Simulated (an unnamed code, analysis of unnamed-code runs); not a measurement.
# Does the charge change how S moves in CaLa2S4 (I-42d)?

One jump of S in CaLa2S4 (I-42d) at several charges. The case: V_S hop (3.3 Å).

Program: analysis of the unnamed code runs 0.2.0. Level of theory: migration barriers of one hop by charge state from climbing-image bands, PBEsol; no image-charge correction, which largely cancels along a path. Results are calculated unless marked as measured.

## (1) The starting structure

The cell holds 55 atoms: 8 Ca, 16 La and 31 S. Cell: a = 12.120 Å, b = 12.120 Å, c = 12.088 Å, α = 60.1°, β = 60.1°, γ = 59.8°. It derives from CaLa2S4 (space group I-42d). Nearest the centre at fractional (0.527, 0.600, 0.721): S34 at 1.63 Å, La15 at 2.44 Å, La22 at 2.48 Å, La18 at 2.64 Å, S46 at 3.57 Å, S26 at 3.60 Å, Ca3 at 3.64 Å, Ca8 at 3.64 Å.

Structure file:

```xyz
55
Lattice="0.0000 8.5473 8.5929 8.5473 0.0000 8.5929 8.5473 8.5473 0.0000" Properties=species:S:1:pos:R:3 pbc="T T T"
Ca    0.0000    0.0000    0.0000
Ca    4.2736    4.2736    4.2965
Ca    8.5473    8.5473    8.5929
Ca   12.8209   12.8209   12.8894
Ca   12.8209    8.5473    6.4447
Ca    8.5473    4.2736   10.7412
Ca    4.2736    8.5473    6.4447
Ca    8.5473   12.8209   10.7412
La    7.4410    2.1368    5.3706
La   11.7146    6.4105    9.6671
La    7.4410   10.6841    5.3706
La   11.7146   14.9578    9.6671
La    2.1368    1.1063    3.2224
La    6.4105    5.3799    7.5188
La   10.6841    9.6536   11.8153
La   14.9578   13.9272   16.1118
La    9.6536    6.4105    5.3706
La   13.9272   10.6841    9.6671
La    1.1063    6.4105    5.3706
La    5.3799   10.6841    9.6671
La    6.4105    7.4410    3.2224
La   10.6841   11.7146    7.5188
La    6.4105    7.4410   11.8153
La   10.6841   11.7146   16.1118
S     9.1852    7.0307    2.5827
S     4.9116    2.7570    6.8792
S     9.1852    7.0307   11.1756
S     4.9116   11.3043    6.8792
S     7.0307    4.9116    4.7309
S    15.5780   13.4589   13.3239
S     2.7570    9.1852    9.0274
S     2.7570    3.6357    1.7138
S     7.0307    7.9093    6.0103
S    11.3043   12.1830   10.3067
S     7.0307    7.9093   14.6032
S    14.3376    7.9093    9.0274
S     1.5166    3.6357    4.7309
S     5.7903    7.9093    9.0274
S    10.0639   12.1830   13.3239
S     7.9093    2.7570    8.1585
S     3.6357    7.0307    3.8620
S     7.9093   11.3043    8.1585
S    12.1830   15.5780   12.4550
S     4.9116    1.5166    3.8620
S     9.1852    5.7903    8.1585
S    13.4589   10.0639   12.4550
S     9.1852   14.3376    8.1585
S     5.7903    4.9116    1.7138
S    10.0639    9.1852    6.0103
S     5.7903    4.9116   10.3067
S    10.0639    9.1852   14.6032
S    12.1830    5.7903    6.8792
S     7.9093   10.0639    2.5827
S     3.6357    5.7903    6.8792
S     7.9093   10.0639   11.1756
```

The cell's shortest repeat is 12.1 Å.

## (2) The bands

Climbing-image bands with the unnamed code at one point at (¼, ¼, ¼), on 1 × NVIDIA GB200 with 32 threads of Arm Neoverse V2, shared host:

```csv
charge,moment (μB),images,iterations,energies along the band (eV),time
+2,0,5,4,"0.00, 0.10, 0.29, 0.38, 0.29, 0.10, -0.01",21 s
0,0,5,6,"0.00, 0.35, 0.65, 0.72, 0.65, 0.31, 0.01",28 s
```

## (3) Barriers and rates

Arrhenius rates with an assumed prefactor of 1e13 per second. Hop rate against temperature:

```csv
temperature (K),charge +2 (1/s),charge +0 (1/s)
200,2298,7.5e-6
300,3.8e6,8.25
400,1.5e8,8654
600,6.1e9,9.1e6
800,3.9e10,2.9e8
1000,1.2e11,2.4e9
```

## (4) Outcome

- barrier at charge plus 2: 0.38 eV
- barrier at charge 0: 0.72 eV

In words: The barrier is lowest at charge +2 (0.38 eV) and highest at 0 (0.72 eV). No image-charge correction is applied. What this leaves open: one k-point off the zone centre stands for the whole zone; spin–orbit coupling, which can matter with heavy atoms, is left out.

[Logs are printed without paths, hosts, clocks, repeated set-up lines and the standing remarks that a program may print on its own settings, such as how far it seeks lower states.]

[Hosts, paths, dates, database ids (printed as entryN), source tags and the programs' standing remarks are cut or masked in the printed files.]
